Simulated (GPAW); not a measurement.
# Near-edge structure at the O K edge of ZrO2 (Cubic zirconia, Fm-3m), part 4 of 4

Aim: the dependence of the O K near-edge features of ZrO2 (Cubic zirconia, Fm-3m) on volume.

GPAW 26.7.0; X-ray absorption from dipole matrix elements to empty bands, plane-wave PAW PBE.

So far. Step 10 (Spectrum with FCH, O atom 2): Against the first run the r.m.s. difference is 12 %. The highest intensity below 16 eV goes from 3.6 eV (2.97) to 3.4 eV (2.96).

The database entry behind the starting cell differs from later determinations by our own check (about 0.5 % short), so it need not match the best structure at ambient conditions.

### 12. Spectrum with FCH, O atom 2

Shorter bonds are expected to push antibonding states and scattering resonances up, and longer ones down; the cell is scaled to test that.

Changed against the first core-hole run: volume scale from 1 to 1.06.

File xas.py:

```python
import numpy as np
from ase import Atoms
from ase.parallel import parprint, paropen
from gpaw import GPAW, PW, FermiDirac, Mixer, MixerDif, setup_paths
from gpaw.test import gen
setup_paths.insert(0, '.')
gen('O', name='fch1s', xcname='PBE', corehole=(1, 0, 1), write_xml=True)
from gpaw.mpi import world
world.barrier()

atoms = Atoms('Zr6O12',
    cell=[[2.5847185, 5.16943701, 2.5847185],
     [5.16943701, -2.5847185, -2.5847185],
     [-2.5847185, 5.16943701, -2.5847185]],
    scaled_positions=[[0, 0, 0],
     [0.5, 0.33333333, 0.16666667],
     [0, 0.66666667, 0.33333333],
     [0, 0.33333333, 0.66666667],
     [0.5, 0.66666667, 0.83333333],
     [0.5, 0, 0.5],
     [0.125, 0, 0.625],
     [0.625, 0.33333333, 0.79166667],
     [0.125, 0.66666667, 0.95833333],
     [0.125, 0.33333333, 0.29166667],
     [0.625, 0.66666667, 0.45833333],
     [0.625, 0, 0.125],
     [0.375, 0, 0.875],
     [0.875, 0.33333333, 0.04166667],
     [0.375, 0.66666667, 0.20833333],
     [0.375, 0.33333333, 0.54166667],
     [0.875, 0.66666667, 0.70833333],
     [0.875, 0, 0.375]],
    pbc=True)
atoms.calc = calc = GPAW(legacy_gpaw=True, mode=PW(500, force_complex_dtype=True), xc='PBE', setups={6: 'fch1s'},
    kpts={'size': (3, 4, 4), 'gamma': True}, occupations=FermiDirac(0.02),
    charge=0, mixer=Mixer(0.1, 5, 50), maxiter=150,
    convergence={'density': 0.0001, 'eigenstates': 1e-6}, txt='scf.txt')
energy = atoms.get_potential_energy() + calc.get_reference_energy()
ef = calc.get_fermi_level()
out = dict(energy=energy, fermi=ef, forces=atoms.get_forces().tolist())
parprint(f'all-electron energy {energy:.4f} eV, Fermi level {ef:.4f} eV')
ev = np.array([[calc.get_eigenvalues(k, s) for k in range(len(calc.get_ibz_k_points()))] for s in range(calc.get_number_of_spins())])
out['homo'], out['lumo'], out['counts'] = ev[ev < ef].max(), ev[ev > ef].min(), sorted(set((ev < ef).sum((0, 2)).tolist()))
out['filled'] = (ev[:, 0] < ef).sum(1).tolist()

from ase.units import Ha
from gpaw.xas import dipole_matrix_elements
nb = int(calc.get_number_of_electrons() / 2) + 156
top, nb = nb, nb + 8 + nb // 12
nscf = calc.fixed_density(kpts={'size': (4, 5, 5), 'gamma': True}, nbands=nb,
    convergence={'bands': top, 'eigenstates': 5e-3}, maxiter=60, txt='nscf.txt')
cell = atoms.cell.array
ops = [cell.T @ U.T @ np.linalg.inv(cell.T) for U in nscf.wfs.kd.symmetry.op_scc]
filled = [72]  # bands filled in the ground state, by spin
E = np.arange(-6, 34, 0.1)
fwhm = np.interp(E, [4, 25], [0.9, 3.5])
Y, X, zero, highest = 0, 0, 1e9, 1e9
for spin in range(nscf.get_number_of_spins()):
    wfs = nscf.wfs
    mine = wfs.bd.get_slice()  # this rank's bands
    A = dipole_matrix_elements(wfs.setups[6])
    eps = np.zeros((wfs.kd.nibzkpts, nb))
    d = np.zeros((3, A.shape[1], wfs.kd.nibzkpts, nb), complex)
    for kpt in wfs.kpt_u:
        if kpt.s == spin and 6 in kpt.P_ani:
            eps[kpt.k, mine] = kpt.eps_n * Ha
            d[:, :, kpt.k, mine] = (kpt.weight * wfs.nspins / 2) ** 0.5 * np.inner(A, kpt.P_ani[6])
    world.sum(eps)
    world.sum(d)
    T = np.einsum('amkn,bmkn->abkn', d, d.conj()).real
    T = sum(np.einsum('ai,ijkn,bj->abkn', R, T, R) for R in ops) / len(ops)
    empty = np.ones_like(eps, bool) & (np.arange(nb) >= filled[spin])
    zero, highest = min(zero, eps[empty].min()), min(highest, eps[:, top - 1].min())
    lines = [(eps, T, empty)] if spin == 0 else lines + [(eps, T, empty)]
for eps, T, empty in lines:
    f = np.einsum('aakn->akn', T).reshape(3, -1)
    x = eps.ravel() - zero
    w = np.interp(x, E, fwhm) / 2.35482
    g = np.exp(-0.5 * ((E[:, None] - x) / w) ** 2) / (w * (2 * np.pi) ** 0.5)
    Y = Y + (f * empty.ravel()) @ g.T
    X = X + (f * ~empty.ravel()) @ g.T
out.update(E=E.round(2).tolist(), xas=Y.tolist(), xes=X.tolist(), zero=zero, valid=highest - zero, nk=len(eps), nb=nb)
for i in range(0, len(E), 10):
    parprint(f'{E[i]:7.2f}', *(f'{v:10.3e}' for v in Y[:, i]))
import json
with paropen('out.json', 'w') as f:
    json.dump(out, f)
```

Started as:

```
OMP_NUM_THREADS=1 mpirun -n 4 gpaw python xas.py
```

Numbers of over 12 decimals in the logs are rounded to 6 here.

What it wrote:

```text
Input parameters:
  convergence: {density: 0.0001,
                eigenstates: 1e-06}
  kpts: {gamma: True,
         size: (3, 4, 4)}
  maxiter: 150
  mixer: {backend: pulay,
          beta: 0.1,
          method: separate,
          nmaxold: 5,
          weight: 50}
  mode: {ecut: 500.0,
         force_complex_dtype: True,
         name: pw}
  occupations: {fixmagmom: False,
                name: fermi-dirac,
[...]
*p    :    -0.062351
*d    :     0.000000
--------------------------------

Diagonalizing with gridspacing h=0.050

state   all-electron     PAW
-------------------------------
2s:      -1.608483    -1.609927
2p:      -1.062351    -1.068630
*d:                   -0.061610
*f:                   -0.013338
-------------------------------
all-electron energy -611485.7521 eV, Fermi level 8.4068 eV
[...]
32.00  4.751e-05  4.750e-05  4.751e-05
  33.00  4.243e-05  4.241e-05  4.242e-05
[key lines of the parts left out:]
Converged after 19 iterations.
Dipole moment: (-0.139167, -0.074476, -0.139180) |e|*Ang
Free energy:   -188.896053
Fermi level: 8.40676
```

The job ended after 6.2 min (4 MPI ranks of Intel Xeon Platinum 8559C (Emerald Rapids), shared host; peak memory 0.86 GiB).

```
E (eV)  first run  this run
  -2.0       0.00      0.00
  -1.0       0.00      0.00
   0.0       0.61      0.69
   1.0       1.17      0.96
   2.0       0.14      0.44
   3.0       2.05      2.75
   4.0       2.53      1.90
   5.0       1.10      0.65
   6.0       0.65      0.62
   7.0       0.70      0.70
   8.0       0.45      0.44
   9.0       0.29      0.50
  10.0       0.73      1.21
  11.0       1.40      1.31
  12.0       1.38      1.23
  13.0       1.33      1.23
  14.0       1.14      1.04
  15.0       0.95      0.91
  16.0       0.89      0.88
  17.0       0.83      0.80
  18.0       0.70      0.67
  19.0       0.61      0.67
  20.0       0.69      0.83
  21.0       0.90      1.05
  22.0       1.11      1.13
  23.0       1.13      0.98
  24.0       0.94      0.71
  25.0       0.69      0.52
  26.0       0.52      0.45
  27.0       0.46      0.46
  28.0       0.47      0.51
  29.0       0.50      0.61
  30.0       0.59      0.75
  31.0       0.72      0.82
  32.0       0.80      0.77
```

The scaled spectrum changes by 22 % r.m.s. A shift of -0.2 eV leaves 14 %. The highest intensity below 16 eV goes from 3.6 eV (2.97) to 3.3 eV (2.94).

The photon energy of the zero moves by -0.18 eV.

### 13. The volumes side by side

```
volume  nearest distance (Å)  shift of the zero (eV)  maximum 1 (eV above own zero)  maximum 2 (eV above own zero)  maximum 3 (eV above own zero)  maximum 4 (eV above own zero)
  0.94                 2.151                   +0.17                            0.7                            4.0                           12.2                           23.5
  0.97                 2.173                   +0.09                            0.6                            3.8                           11.8                           23.0
     1                 2.195                   +0.00                            0.6                            3.6                           11.3                           22.6
  1.03                 2.217                   -0.09                            0.6                            3.4                           10.9                           22.2
  1.06                 2.238                   -0.18                            0.5                            3.3                           10.5                           21.9
```

The curves, each shifted by its zero's change so that they share one photon-energy axis, counted from the zero at V × 1:

```
E (eV)  V × 0.94  V × 0.97  V × 1  V × 1.03  V × 1.06
  -2.0      0.00      0.00   0.00      0.00      0.00
  -1.0      0.00      0.00   0.00      0.00      0.01
   0.0      0.24      0.40   0.61      0.87      1.13
   1.0      1.74      1.48   1.17      0.86      0.60
   2.0      0.16      0.11   0.14      0.35      0.76
   3.0      0.64      1.32   2.05      2.64      2.92
   4.0      2.92      2.91   2.53      2.04      1.62
   5.0      1.81      1.45   1.10      0.77      0.55
   6.0      0.92      0.73   0.65      0.64      0.67
   7.0      0.76      0.72   0.70      0.69      0.66
   8.0      0.54      0.49   0.45      0.41      0.40
   9.0      0.28      0.26   0.29      0.39      0.60
  10.0      0.25      0.43   0.73      1.06      1.30
  11.0      0.85      1.20   1.40      1.39      1.27
  12.0      1.49      1.48   1.38      1.29      1.24
  13.0      1.49      1.40   1.33      1.26      1.20
  14.0      1.35      1.25   1.14      1.06      1.00
  15.0      1.10      1.00   0.95      0.92      0.90
  16.0      0.92      0.90   0.89      0.88      0.87
  17.0      0.86      0.84   0.83      0.81      0.78
  18.0      0.76      0.73   0.70      0.67      0.66
  19.0      0.62      0.61   0.61      0.64      0.68
  20.0      0.58      0.62   0.69      0.78      0.87
  21.0      0.69      0.80   0.90      1.00      1.08
  22.0      0.91      1.03   1.11      1.14      1.12
  23.0      1.12      1.16   1.13      1.05      0.93
  24.0      1.15      1.07   0.94      0.80      0.67
  25.0      0.97      0.83   0.69      0.57      0.50
  26.0      0.73      0.60   0.52      0.47      0.45
  27.0      0.55      0.49   0.46      0.46      0.47
  28.0      0.48      0.47   0.47      0.49      0.52
  29.0      0.48      0.48   0.50      0.56      0.64
  30.0      0.49      0.52   0.59      0.68      0.77
  31.0      0.54      0.62   0.72      0.79      0.82
  32.0      0.65      0.75   0.80      0.80      0.75
```

### 14. What came out

| Property | Result |
| --- | --- |
| absorber and edge | O K, atom 2 of the ground-state input (counted from 1) |
| surroundings | 4 Zr at 2.20 Å (tetrahedral, site symmetry -43m) |
| highest intensity below 16 eV | 3.6 eV above the zero, height 2.97 |
| photon energy of the zero, with the added terms | 530.6 eV (raw 539.6 eV; uncertain by a few eV) |

In words: From V × 0.94 to V × 1.06 the nearest distance grows by 0.088 Å and the zero moves by -0.36 eV. Above their own zero, the maxima move from 0.7 to 0.5 eV, from 4.0 to 3.3 eV, from 12.2 to 10.5 eV and from 23.5 to 21.9 eV. The O K edge of atom 2, with 4 Zr at 2.20 Å (tetrahedral, site symmetry -43m), has its highest intensity of the first 16 eV at 3.6 eV above the zero, near 534 eV in photon energy (uncertain by a few eV), 3.0 times the mean level of the first 20 eV (Gaussian full width 0.9 eV up to 4 eV, rising linearly to 3.5 eV at 25 eV). The holes are only 6.2 Å apart, so the shape is probably not converged with cell size; no larger cell was run here. The mesh is coarse (0.27 Å⁻¹ between points), so small maxima may be mesh ripples. The structure is a published determination, not relaxed.

[Banner, clock and machine lines of the logs are left out without a mark of their own.]

[Logs are printed without paths, hosts, clocks, repeated set-up lines and the standing remarks that a program may print on its own settings, such as how far it seeks lower states.]

[Hosts, paths, dates, database ids (printed as entryN), source tags and the programs' standing remarks are cut or masked in the printed files.]

[Lists of maxima count a maximum above −3 eV only where it reaches 4 % of the highest in the window and stands out from its surroundings by 2 % of it (1.5 % where it reaches 55 %); shoulders and weaker maxima are passed over, and of the rest the first, up to two pre-edge ones and the few strongest are named.]
